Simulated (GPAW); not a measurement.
Two runs on Cs2AgBiBr6 (Fm-3m).

```
Cs Ag Bi Br
1.0
     0.00000    5.61610    5.61610
     5.61610    0.00000    5.61610
     5.61610    5.61610    0.00000
Cs Ag Bi Br
2 1 1 6
Direct
  0.25000 0.25000 0.25000
  0.75000 0.75000 0.75000
  0.50000 0.50000 0.50000
  0.00000 0.00000 0.00000
  0.25055 0.74945 0.25055
  0.25055 0.74945 0.74945
  0.74945 0.25055 0.74945
  0.74945 0.25055 0.25055
  0.25055 0.25055 0.74945
  0.74945 0.74945 0.25055
```

The cell and positions come from the Crystallography Open Database and are kept as given unless a step says otherwise. Spin-orbit coupling is left out unless a run names it.

The first (GPAW, G0W0 on LDA, PAW, 2×2×2 mesh, 554 bands, screening to 78 eV, Godby-Needs plasmon pole) moved the gap on the mesh from 1.08 eV to 2.08 eV.

Q: What gap does the second give (GPAW, one-shot HSE06 on LDA, PAW, 2×2×2 mesh, static)?

2.24 eV, that is +0.15 eV from the first. A hybrid holds a fixed share of exchange, and no screening is computed.

The 2×2×2 mesh is coarse for this cell, which bears on the long-range parts of exchange and screening.

Measured cost of this study's runs, whether or not they are used above (GPAW, Cs2AgBiBr6, 10 atoms, cutoff 450 eV), on shared hosts:

| run | level | k-mesh | bands | screening cutoff | frequencies | hardware | wall time |
| --- | --- | --- | --- | --- | --- | --- | --- |
| SCF | LDA | 4×4×4 | – | – | – | 8 MPI ranks of Arm Neoverse V1 | 38 s |
| states at fixed density | LDA | 2×2×2 | 1202 | – | – | 3 MPI ranks of Arm Neoverse V1 | 8.2 min |
| G0W0 | LDA | 2×2×2 | 554 | 78 eV | plasmon pole | 8 MPI ranks of Arm Neoverse V1 | 3.8 min |
| hybrid levels | HSE06 on LDA | 2×2×2 | – | – | – | 8 MPI ranks of Arm Neoverse V1 | 5.4 s |

Each time is that of one step. Some steps read the files of earlier runs, which need not all be listed here.

[Paths, hosts, dates, memory and timing lines, banners, echoed tables and standing remarks are left out of the program output.]

[Logs are printed without paths, hosts, clocks, repeated set-up lines and the standing remarks that a program may print on its own settings, such as how far it seeks lower states.]

[Runs of the session that timed out or met a known fault of the program may be left out.]

[Hosts, paths, dates, database ids (printed as entryN), source tags and the programs' standing remarks are cut or masked in the printed files.]
